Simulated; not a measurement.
**Charge state +1 of V_O in GaBO3 (R-3c)**

Aim: the structure, spin and electronic states of V_O in GaBO3 (R-3c) with charge +1. The model is a cell of 80 host atoms with 1 O taken out.

Calculated with an electronic-structure code; plane-wave PAW DFT, PBEsol; relaxation and single points of a defect supercell at fixed charge in a uniform background.

## 1. The starting structure

The cell holds 79 atoms: 16 Ga, 16 B and 47 O. Its edges and angles: a = 10.832 Å, b = 10.832 Å, c = 10.832 Å, α = 50.1°, β = 50.1°, γ = 50.1°. It derives from GaBO3 (space group R-3c). Nearest the centre at fractional (0.625, 0.474, 0.276): B62 at 1.38 Å, Ga41 at 1.99 Å, Ga71 at 1.99 Å, O25 at 2.39 Å, O76 at 2.39 Å, O67 at 2.75 Å, O28 at 2.75 Å, O15 at 2.78 Å. The cell carries charge +1.

Structure file:

```xyz
79
Lattice="4.5849 2.6471 9.4498 -4.5849 2.6471 9.4498 0.0000 -5.2942 9.4498" Properties=species:S:1:pos:R:3 pbc="T T T"
Ga    0.0000    0.0000    7.0874
Ga    0.0000    0.0000    0.0000
B     0.0000    0.0000    3.5437
B     0.0000    0.0000   10.6311
O     0.9120    1.3235    8.2686
O    -1.6022    0.1281    8.2686
O     0.6902   -1.4516    8.2686
O     1.6022   -0.1281    5.9062
O    -0.6902    1.4516    5.9062
O    -0.9120   -1.3235    5.9062
Ga    0.0000   -2.6471   11.8123
Ga    0.0000   -2.6471    4.7249
B     0.0000   -2.6471    8.2686
B     0.0000   -2.6471   15.3560
O     0.9120   -1.3235   12.9935
O    -1.6022   -2.5190   12.9935
O     0.6902   -4.0987   12.9935
O     1.6022   -2.7752   10.6311
O    -0.6902   -1.1955   10.6311
O    -0.9120   -3.9706   10.6311
Ga   -2.2925    1.3235   11.8123
Ga   -2.2925    1.3235    4.7249
B    -2.2925    1.3235    8.2686
B    -2.2925    1.3235   15.3560
O    -1.3804    2.6471   12.9935
O    -3.8947    1.4516   12.9935
O    -1.6022   -0.1281   12.9935
O    -0.6902    1.1955   10.6311
O    -2.9827    2.7752   10.6311
O    -3.2045    0.0000   10.6311
Ga   -2.2925   -1.3235   16.5372
Ga   -2.2925   -1.3235    9.4498
B    -2.2925   -1.3235   12.9935
B    -2.2925   -1.3235   20.0809
O    -1.3804    0.0000   17.7185
O    -3.8947   -1.1955   17.7185
O    -1.6022   -2.7752   17.7185
O    -0.6902   -1.4516   15.3560
O    -2.9827    0.1281   15.3560
O    -3.2045   -2.6471   15.3560
Ga    2.2925    1.3235   11.8123
Ga    2.2925    1.3235    4.7249
B     2.2925    1.3235    8.2686
B     2.2925    1.3235   15.3560
O     3.2045    2.6471   12.9935
O     2.9827   -0.1281   12.9935
O     3.8947    1.1955   10.6311
O     1.6022    2.7752   10.6311
O     1.3804    0.0000   10.6311
Ga    2.2925   -1.3235   16.5372
Ga    2.2925   -1.3235    9.4498
B     2.2925   -1.3235   12.9935
B     2.2925   -1.3235   20.0809
O     3.2045    0.0000   17.7185
O     0.6902   -1.1955   17.7185
O     2.9827   -2.7752   17.7185
O     3.8947   -1.4516   15.3560
O     1.6022    0.1281   15.3560
O     1.3804   -2.6471   15.3560
Ga    0.0000    2.6471   16.5372
Ga    0.0000    2.6471    9.4498
B     0.0000    2.6471   12.9935
B     0.0000    2.6471   20.0809
O     0.9120    3.9706   17.7185
O    -1.6022    2.7752   17.7185
O     0.6902    1.1955   17.7185
O     1.6022    2.5190   15.3560
O    -0.6902    4.0987   15.3560
O    -0.9120    1.3235   15.3560
Ga    0.0000    0.0000   21.2622
Ga    0.0000    0.0000   14.1748
B     0.0000    0.0000   17.7185
B     0.0000    0.0000   24.8058
O     0.9120    1.3235   22.4434
O    -1.6022    0.1281   22.4434
O     0.6902   -1.4516   22.4434
O     1.6022   -0.1281   20.0809
O    -0.6902    1.4516   20.0809
O    -0.9120   -1.3235   20.0809
```

The host's dielectric constants go in as inputs: (3.90, 3.90, 3.48) for the electrons alone, (10.39, 10.39, 11.08) with the ions, from a response run on this crystal (DFPT, PBEsol) at that run's own cell.

The cell's shortest repeat is 9.2 Å.

The total moment is held at 1 μB.

## 2. Geometry, PBEsol

Each atom starts 0.05 Å or so off its site in a random direction: a symmetric start keeps its symmetry, and would miss off-centre moves and Jahn–Teller distortions. Forces are taken at one point at (¼, ¼, ¼). The cell holds 1 electron fewer than the neutral one, with a uniform background that keeps it neutral on the whole. The electron count is odd, so at least one spin is unpaired; this run locks the moment at 1 μB.

Input file qp1_M1.relax/input.yaml:

```yaml
crystal:
  lattice:
    - [2.29245231, 1.32354796, 4.72492267]
    - [-2.29245231, 1.32354796, 4.72492267]
    - [0.0, -2.64709591, 4.72492267]
  atoms:
    - { symbol: Ga, position: [0.5, 0.5, 0.5] }
    - { symbol: Ga, position: [0.0, 0.0, 0.0] }
    - { symbol: B, position: [0.25, 0.25, 0.25] }
    - { symbol: B, position: [0.75, 0.75, 0.75] }
    - { symbol: O, position: [0.94892307, 0.55107693, 0.25] }
    - { symbol: O, position: [0.25, 0.94892307, 0.55107693] }
    - { symbol: O, position: [0.55107693, 0.25, 0.94892307] }
    - { symbol: O, position: [0.75, 0.05107693, 0.44892307] }
    - { symbol: O, position: [0.44892307, 0.75, 0.05107693] }
    - { symbol: O, position: [0.05107693, 0.44892307, 0.75] }
  supercell: [2, 2, 2]
  defects: [{ vacancy: 45 }]
total_charge: 1
basis:
  ecutwfc: 420
  xc_grid: 2
hamiltonian:
  xc: pbesol
kpoints:
  mp_grid: { grid: [1, 1, 1], shift: [0.25, 0.25, 0.25] }
magnetization:
  spin_polarized: true
  initial_magnetization: 1
  spin_locking: { lock_magnetization: hard }
scf:
  occupations: { method: fixed }
  max_iter: 100
output:
  forces: true
  charged_corrections: { epsilon: [3.9, 3.9, 3.48], static_epsilon: [10.39, 10.39, 11.08] }
relax:
  f_tol: 0.02
  max_steps: 80
  random_displacement: { amplitude: 0.05, seed: 7166 }
checkpoint:
  write: "../qp1_M1.relax.run"
  compress: false
  write_wavefunctions: true
  write_every: 100000
```

Started as:

```bash
dft run input.yaml --threads 4 --pin off --max-ram 7536MiB --backend cpu --events-out ev --progress --plain --runs-dir out
```

Numbers of over 12 decimals in the logs are rounded to 6 here.

The log of the run:

```text
[... repeated set-up lines and file paths are left out, and long positions are rounded to six places ...]
Engine: dft, x86_64-unknown-linux-gnu
Pseudopotentials: kind: paw
Pseudopotential: Ga, paw, valence charge 13, recommended cutoff 420 eV (normal), Ga.paw
Pseudopotential: B, paw, valence charge 3, recommended cutoff 420 eV (normal), B.paw
Pseudopotential: O, paw, valence charge 6, recommended cutoff 420 eV (normal), O.paw
Functional definition: PBEsol
  exchange = pbesol_x
  correlation = pbesol_c
Crystal: 79 atoms, lattice volume = 688.139 Å³
Basis set: ecut = 420 eV, 13447 PW (Γ), exchange–correlation on 150×150×150 points (8 copies of the dense FFT grid, shifted against one another)
Bands: 348, of which v1, the nominal top of the filled ones, is band 269 counted from 1 (268 counted from 0)
Symmetry: 1 space group operations
k-points: 1
Non-local potential: Ga, projectors of the file, l = 0: 2, l = 1: 2, l = 2: 3, l = 3: 1
Non-local potential: B, projectors of the file, l = 0: 2, l = 1: 2, l = 2: 1
Non-local potential: O, projectors of the file, l = 0: 2, l = 1: 2, l = 2: 1
PAW form: soft (Blöchl's): semilocal exchange-correlation on the pseudo side does not see the compensation charge
PAW frozen core: Ga, regenerated for the run's functional, and the local potential with it (the file was generated under x = pbe(κ = 0.804, μ = 0.219515), c = pbe(β = 0.066725))
PAW frozen core: B, regenerated for the run's functional, and the local potential with it (the file was generated under x = pbe(κ = 0.804, μ = 0.219515), c = pbe(β = 0.066725))
PAW frozen core: O, regenerated for the run's functional, and the local potential with it (the file was generated under x = pbe(κ = 0.804, μ = 0.219515), c = pbe(β = 0.066725))
PAW one-centre angular grid: Ga, 590 points (default); XC on 64 Gauss nodes
PAW one-centre angular grid: B, 110 points (default); XC on 64 Gauss nodes
PAW one-centre angular grid: O, 110 points (default); XC on 64 Gauss nodes
Initial density: superposition of atomic densities (chi_scale 0.1, normalization cell, long waves kept (reshape's long-wave potential 0.26 eV rms))
Starting moments: Σ|m| = 1 μB on 79 of 79 sites
Initial wavefunctions: pseudopotential atomic-orbital guess
Functional: x = pbesol(κ = 0.804, μ = 0.123457), c = pbesol(β = 0.046)
SCF iter   1: F=—  HF=-88773.872531 eV  |F-HF|=—  |Δ(HF+E_count)|=         —  Δρ=6.68e-2 (↑6.48e-2 ↓6.68e-2)  dr2=6.51e1  dr2_m=1.12e-1  M=1.000 μB ∫|m|=1.032 μB  β_m=0.30  ethr=3.10e-3  ⟨swp⟩=5.0  Hψ=1940  notcnv=0  defer=154
preconditioner: auto → Resta (q_TF=auto, 2.618 Å⁻¹)  ε∞=3.9  [insulator: Δε(μ)=1.284 eV  Ē_g=19.339 eV  n_scr=210 (ndim 8)  ℏωp=32.8 eV  f_vac=0.000  ε∞_Penn≈3.9]
spin=Collinear: Resta preconditioning applied to the charge; magnetization (m = ρ↑ − ρ↓) channel mixes plain (no charge-response kernel on spin).
SCF iter   2: F=—  HF=-88758.841147 eV  |F-HF|=—  |Δ(HF+E_count)|=    1.50e1  Δρ=4.26e-2 (↑4.13e-2 ↓4.26e-2)  dr2=2.54e1  dr2_m=6.42e-2  M=1.000 μB ∫|m|=1.030 μB  β_m=0.52  ethr=3.10e-3  ⟨swp⟩=2.0  Hψ=1170  notcnv=0  defer=150
SCF iter   3: F=—  HF=-88749.220630 eV  |F-HF|=—  |Δ(HF+E_count)|=    9.62e0  Δρ=1.01e-2 (↑9.97e-3 ↓1.01e-2)  dr2=1.81e0  dr2_m=6.76e-3  M=1.000 μB ∫|m|=1.036 μB  β_m=0.61  ethr=3.10e-3  ⟨swp⟩=2.0  Hψ=1085  notcnv=0  defer=150
SCF iter   4: F=—  HF=-88748.733355 eV  |F-HF|=—  |Δ(HF+E_count)|=   4.87e-1  Δρ=2.33e-3 (↑2.32e-3 ↓2.33e-3)  dr2=1.09e-1  dr2_m=4.37e-4  M=1.000 μB ∫|m|=1.044 μB  β_m=0.80  ethr=3.36e-4  ⟨swp⟩=2.0  Hψ=1080  notcnv=0  defer=154
SCF iter   5: F=—  HF=-88748.806571 eV  |F-HF|=—  |Δ(HF+E_count)|=   7.32e-2  Δρ=1.10e-3 (↑1.07e-3 ↓1.10e-3)  dr2=2.44e-2  dr2_m=5.05e-5  M=1.000 μB ∫|m|=1.046 μB  β_m=0.69  ethr=2.02e-5  ⟨swp⟩=3.0  Hψ=1165  notcnv=0  defer=155
SCF iter   6: F=—  HF=-88748.792320 eV  |F-HF|=—  |Δ(HF+E_count)|=   1.43e-2  Δρ=2.09e-4 (↑2.09e-4 ↓2.06e-4)  dr2=9.61e-4  dr2_m=2.25e-6  M=1.000 μB ∫|m|=1.046 μB  β_m=0.82  ethr=4.55e-6  ⟨swp⟩=2.0  Hψ=1076  notcnv=0  defer=155
SCF iter   7: F=—  HF=-88748.794033 eV  |F-HF|=—  |Δ(HF+E_count)|=   1.71e-3  Δρ=7.70e-5 (↑7.29e-5 ↓7.70e-5)  dr2=1.20e-4  dr2_m=5.42e-7  M=1.000 μB ∫|m|=1.046 μB  β_m=0.91  ethr=1.79e-7  ⟨swp⟩=2.0  Hψ=1105  notcnv=0  defer=155
SCF iter   8: F=—  HF=-88748.794129 eV  |F-HF|=—  |Δ(HF+E_count)|=   9.67e-5  Δρ=7.10e-5 (↑6.85e-5 ↓7.10e-5)  dr2=1.01e-4  dr2_m=1.28e-7  M=1.000 μB ∫|m|=1.046 μB  β_m=0.75  ethr=2.24e-8  ⟨swp⟩=2.0  Hψ=1083  notcnv=0  defer=155
SCF iter   9: F=-88748.794108 eV  HF=-88748.794108 eV  |F-HF|=2.58e-7  |Δ(HF+E_count)|=   2.13e-5  Δρ=1.16e-5 (↑1.07e-5 ↓1.16e-5)  dr2=2.57e-6  dr2_m=1.63e-8  M=1.000 μB ∫|m|=1.046 μB  ethr=1.86e-9  ⟨swp⟩=2.0  Hψ=2316  notcnv=0
SCF 1 converged in 9 iterations: F = -88748.794108 eV  dr2 = 2.57e-6
  greatest PAW one-centre occupation: 0.998 electrons in one spin orbital (limit 2), on the Ga atom at site 70 (counted from 0), in its partial waves of l = 2
relax step   1: F+E_penalty+E_count = -88748.79410787 eV  Δ(F+E_penalty+E_count) = +0.000e0 eV  max|allowed force component| = 5.166e0 eV/Å  Δτ_max = 0.0000 Å  (9 SCF iters, dr2 threshold 1.00e-5 eV, accepted)
[... the SCF cycles and remarks between the steps are left out from here to the last step ...]
relax step   2: F+E_penalty+E_count = -88751.22397123 eV  Δ(F+E_penalty+E_count) = -2.430e0 eV  max|allowed force component| = 2.475e0 eV/Å  Δτ_max = 0.1027 Å  (6 SCF iters, dr2 threshold 1.00e-4 eV, accepted)
relax step   3: F+E_penalty+E_count = -88752.01677189 eV  Δ(F+E_penalty+E_count) = -7.928e-1 eV  max|allowed force component| = 6.554e-1 eV/Å  Δτ_max = 0.1715 Å  (7 SCF iters, dr2 threshold 1.00e-4 eV, accepted)
relax step   4: F+E_penalty+E_count = -88752.10879662 eV  Δ(F+E_penalty+E_count) = -9.202e-2 eV  max|allowed force component| = 4.266e-1 eV/Å  Δτ_max = 0.1112 Å  (6 SCF iters, dr2 threshold 3.01e-5 eV, accepted)
relax step   5: F+E_penalty+E_count = -88752.13875023 eV  Δ(F+E_penalty+E_count) = -2.995e-2 eV  max|allowed force component| = 2.319e-2 eV/Å  Δτ_max = 0.0252 Å  (5 SCF iters, dr2 threshold 1.28e-5 eV, accepted)
SCF iter   1: F=—  HF=-88752.138298 eV  |F-HF|=—  |Δ(HF+E_count)|=         —  Δρ=2.67e-4 (↑2.59e-4 ↓2.67e-4)  dr2=6.60e-4  dr2_m=9.14e-7  M=1.000 μB ∫|m|=1.054 μB  β_m=0.30  ethr=2.64e-6  ⟨swp⟩=4.0  Hψ=1411  notcnv=0  defer=155
SCF iter   2: F=—  HF=-88752.138178 eV  |F-HF|=—  |Δ(HF+E_count)|=   1.20e-4  Δρ=1.85e-4 (↑1.80e-4 ↓1.85e-4)  dr2=3.14e-4  dr2_m=4.84e-7  M=1.000 μB ∫|m|=1.054 μB  β_m=0.62  ethr=1.23e-7  ⟨swp⟩=1.0  Hψ=718  notcnv=0  defer=151
SCF iter   3: F=—  HF=-88752.138090 eV  |F-HF|=—  |Δ(HF+E_count)|=   8.80e-5  Δρ=1.96e-5 (↑1.88e-5 ↓1.96e-5)  dr2=6.20e-6  dr2_m=1.42e-8  M=1.000 μB ∫|m|=1.054 μB  β_m=0.65  ethr=5.85e-8  ⟨swp⟩=2.0  Hψ=920  notcnv=0  defer=151
SCF iter   4: F=—  HF=-88752.139182 eV  |F-HF|=—  |Δ(HF+E_count)|=   1.09e-3  Δρ=8.04e-6 (↑8.04e-6 ↓7.82e-6)  dr2=1.55e-6  dr2_m=2.72e-9  M=1.000 μB ∫|m|=1.054 μB  β_m=0.77  ethr=1.15e-9  ⟨swp⟩=2.0  Hψ=1078  notcnv=0  defer=151
SCF iter   5: F=—  HF=-88752.139182 eV  |F-HF|=—  |Δ(HF+E_count)|=   1.36e-7  Δρ=4.03e-6 (↑4.02e-6 ↓4.03e-6)  dr2=4.15e-7  dr2_m=6.28e-10  M=1.000 μB ∫|m|=1.054 μB  β_m=0.71  ethr=2.89e-10  ⟨swp⟩=2.0  Hψ=988  notcnv=0  defer=151
SCF iter   6: F=-88752.139182 eV  HF=-88752.139182 eV  |F-HF|=1.71e-8  |Δ(HF+E_count)|=   2.37e-9  Δρ=1.57e-6 (↑1.57e-6 ↓1.57e-6)  dr2=4.69e-8  dr2_m=9.47e-11  M=1.000 μB ∫|m|=1.054 μB  ethr=1.86e-11  ⟨swp⟩=2.0  Hψ=2246  notcnv=0
SCF 6 converged in 6 iterations: F = -88752.139182 eV  dr2 = 4.69e-8
relax step   6: F+E_penalty+E_count = -88752.13918179 eV  Δ(F+E_penalty+E_count) = -4.316e-4 eV  max|allowed force component| = 5.128e-3 eV/Å  Δτ_max = 0.0028 Å  (6 SCF iters, accepted)
NSCF: frozen V_eff on 1 k-points
the band table was solved once a step of the walk had ended and its energy, with any forces and stress, was formed, with the checks that follow a solve (2851 applications of the Hamiltonian). They found nothing against the state; [...]
SCF converged after 6 iterations
Stability checked in part: among states of this total moment the steps that led to this state did not find it unstable. No probe was made; neither looks for a lower state of another moment (fixed_total_moment; see scf.lower_state_search)
Magnetization: 1.0000 μB (269.0000 up, 268.0000 down)
Absolute magnetization: 1.0497 μB (∫|ρ↑−ρ↓|, with the PAW one-centre terms)
Spin contamination: 0.0030 ħ² per cell (⟨S²⟩ above its minimum at these occupations)
Per-site moments (μB) at R_I (Å): [(6.33431590793134e-5, 0.815358), (2.4994337004152545e-5, 0.810103), (0.000700263, 0.569489), [... 76 left out ...]
Free energy (F): -88752.139182 eV
Harris-Foulkes:  -88752.139182 eV  (|F-HF|=1.71e-8)
Internal energy: -88752.139182 eV  (E = F + TS)
E sigma→0 (E₀):  -88752.139182 eV
Fermi energy:    9.342962 (↑ 9.342962, ↓ 7.457634) eV
--- Per-component energies (eV) ---
  E_band       = -635.830747
  E_kinetic    = 10911.092613
  E_local      = -44638.004480  (includes V_loc(G=0)·N_el)
  E_nonlocal   = 9439.185174
  E_hartree    = 19084.073656
  E_xc         = -4976.713878
  E_vxc        = -5870.309683  (∫ρ·V_xc dr)
  E_paw        = -39771.920983  (= ΣΔE_a)
  E_vpaw       = -8646.062552  (= ΣTr[D̂ρ^β])
  E_aug_tail   = 0.116248  (compensation charges beyond the density's cutoff)
  E_ewald      = -38815.669084
  E_core_change = 15.701552  (= ΣΔE_core)
  E_smearing   = -0.000000  (= −TS)
  E_closure    = 0.000000  (closes the sum)
  E_deformation_potential = 16.934401  (in the stress; not in F)
  Σ components = -88752.139182   (vs F -88752.139182, Δ=0.00e0)
--- Forces (eV/Å), atoms counted from 1 ---
  atom   1  Ga     0.00068321    -0.00005515    -0.00112144
  atom   2  Ga     0.00217522    -0.00093537    -0.00455080
  [... 12 atoms left out ...]
  atom  15  O      0.00135833     0.00043099    -0.00013376
  [... 9 atoms left out ...]
  atom  25  O      0.00279002    -0.00236353    -0.00070679
  [... 1 atom left out ...]
  atom  27  O     -0.00086485    -0.00045744     0.00057349
  atom  28  O      0.00004158    -0.00095782     0.00074948
  [... 12 atoms left out ...]
  atom  41  Ga     0.00170687     0.00138281     0.00321645
  [... 3 atoms left out ...]
  atom  45  O      0.00077315     0.00083454    -0.00067198
  [... 16 atoms left out ...]
  atom  62  B      0.00054862    -0.00233209     0.00149586
  [... 4 atoms left out ...]
  atom  67  O      0.00166758    -0.00129049     0.00002427
  [... 3 atoms left out ...]
  atom  71  Ga    -0.00007165     0.00135486    -0.00408687
  [... 4 atoms left out ...]
  atom  76  O      0.00008532    -0.00424026    -0.00082616
  [... 3 atoms left out ...]
  max |Σ_I F_I| component: 6.23e-5 eV/Å
--- Charged-cell corrections in eV (Makov–Payne, q = +1.000 e, ε = [10.390, 10.390, 11.080]) ---
  F (periodic)     = -88752.139182  (uncorrected; the corrections below are reported, never added to it)
  E_corr1          = +0.220341  (monopole, q²α_M/2ε̄L, of the cell on which ε is isotropic)
  F Makov-Payne    = -88751.918841  (F + E_corr1; no measured alignment; for a localised charge, not one spread in a band: unchecked)
  no potential alignment in this run, which stands beside a crystal: run the host's input off dft write-host-input, and read the two finished runs by dft place-levels (neither reads a slab, a wire or a sheet, whose cell leaves a vacuum)
--- Band table (eV) ---
  k-point 0 ↑: bands = ["-12.4156", "-12.0823", "-11.6672", "-11.5869", [... 340 left out ...] "20.0967", "20.1815", "20.2687", "20.4646"]
  k-point 0 ↓: bands = ["-12.4062", "-12.0729", "-11.6357", "-11.5764", [... 340 left out ...] "20.1171", "20.1968", "20.3000", "20.4884"]
--- Relaxed structure (6 steps of the walk, 6 accepted, 0 SCFs on fresh bases) ---
  F+E_penalty+E_count = -88752.13918179 eV   max|allowed force component| = 5.128e-3 eV/Å
  atoms:
    - { symbol: Ga, position: [0.248993, 0.249982, 0.252511] }
    - { symbol: Ga, position: [0.001480, -0.001158, -0.002957] }
    [... 12 atoms left out ...]
    - { symbol: O, position: [0.474769, 0.282330, 0.619573] }
    [... 9 atoms left out ...]
    - { symbol: O, position: [0.472793, 0.775410, 0.129027] }
    [... 1 atom left out ...]
    - { symbol: O, position: [0.277026, 0.626368, 0.473659] }
    - { symbol: O, position: [0.383383, 0.525975, 0.224722] }
    [... 12 atoms left out ...]
    - { symbol: Ga, position: [0.758080, 0.235974, 0.244624] }
    [... 3 atoms left out ...]
    - { symbol: O, position: [0.972042, 0.276802, 0.124095] }
    [... 16 atoms left out ...]
    - { symbol: B, position: [0.624550, 0.639563, 0.110817] }
    [... 4 atoms left out ...]
    - { symbol: O, position: [0.865656, 0.525737, 0.224476] }
    [... 3 atoms left out ...]
    - { symbol: Ga, position: [0.490925, 0.505844, 0.514567] }
    [... 4 atoms left out ...]
    - { symbol: O, position: [0.776324, 0.621446, 0.974975] }
    [... 3 atoms left out ...]
```

It took 2.8 min on 4 threads of Intel Xeon Platinum 8259CL at 2.50GHz (Skylake/Cascade Lake), shared host; peak memory 3.1 GiB; 11 min of CPU time.

Step by step:

```csv
step,energy less that of the first step (eV),largest force component (eV/Å)
1,0.0000,5.1656
2,-2.4299,2.4748
3,-3.2227,0.6554
4,-3.3147,0.4266
5,-3.3446,0.0232
6,-3.3451,0.0051
```

The atoms that moved most (Å, from the sites as typed, ahead of the random displacement, the mean shift of all atoms taken out):

```
atom      dx      dy      dz  length
Ga71  -0.063  -0.088   0.107   0.152
Ga41   0.107   0.010  -0.107   0.152
 B62  -0.063   0.110  -0.001   0.127
 O67  -0.038  -0.027  -0.086   0.098
 O28   0.042   0.020   0.086   0.098
 O38  -0.029  -0.039   0.048   0.068
 O47   0.048   0.006  -0.048   0.068
Ga70  -0.010   0.047  -0.033   0.059
```

The largest force component ends at 0.0051 eV/Å, within the tolerance of 0.02 eV/Å. The energy fell by 3.35 eV, counted from the randomly displaced start.

The atoms nearest to the centre after the run:

| atom | distance (Å) |
| --- | --- |
| B62 | 1.512 |
| Ga41 | 2.139 |
| Ga71 | 2.144 |
| O76 | 2.381 |
| O25 | 2.384 |
| O67 | 2.650 |
| O28 | 2.654 |
| O46 | 2.731 |
| O15 | 2.734 |
| O45 | 2.770 |
| O27 | 2.777 |

[end of part 1 of 2]

[Logs are printed without paths, hosts, clocks, repeated set-up lines and the standing remarks that a program may print on its own settings, such as how far it seeks lower states.]

[Hosts, paths, dates, database ids (printed as entryN), source tags and the programs' standing remarks are cut or masked in the printed files.]

[A defect's name tells the site on which it was built; relaxed atoms can leave that site.]

[For some hosts the program warned that the k-mesh of the response run may be too coarse for force constants and the static dielectric constant; such warnings are not shown here.]
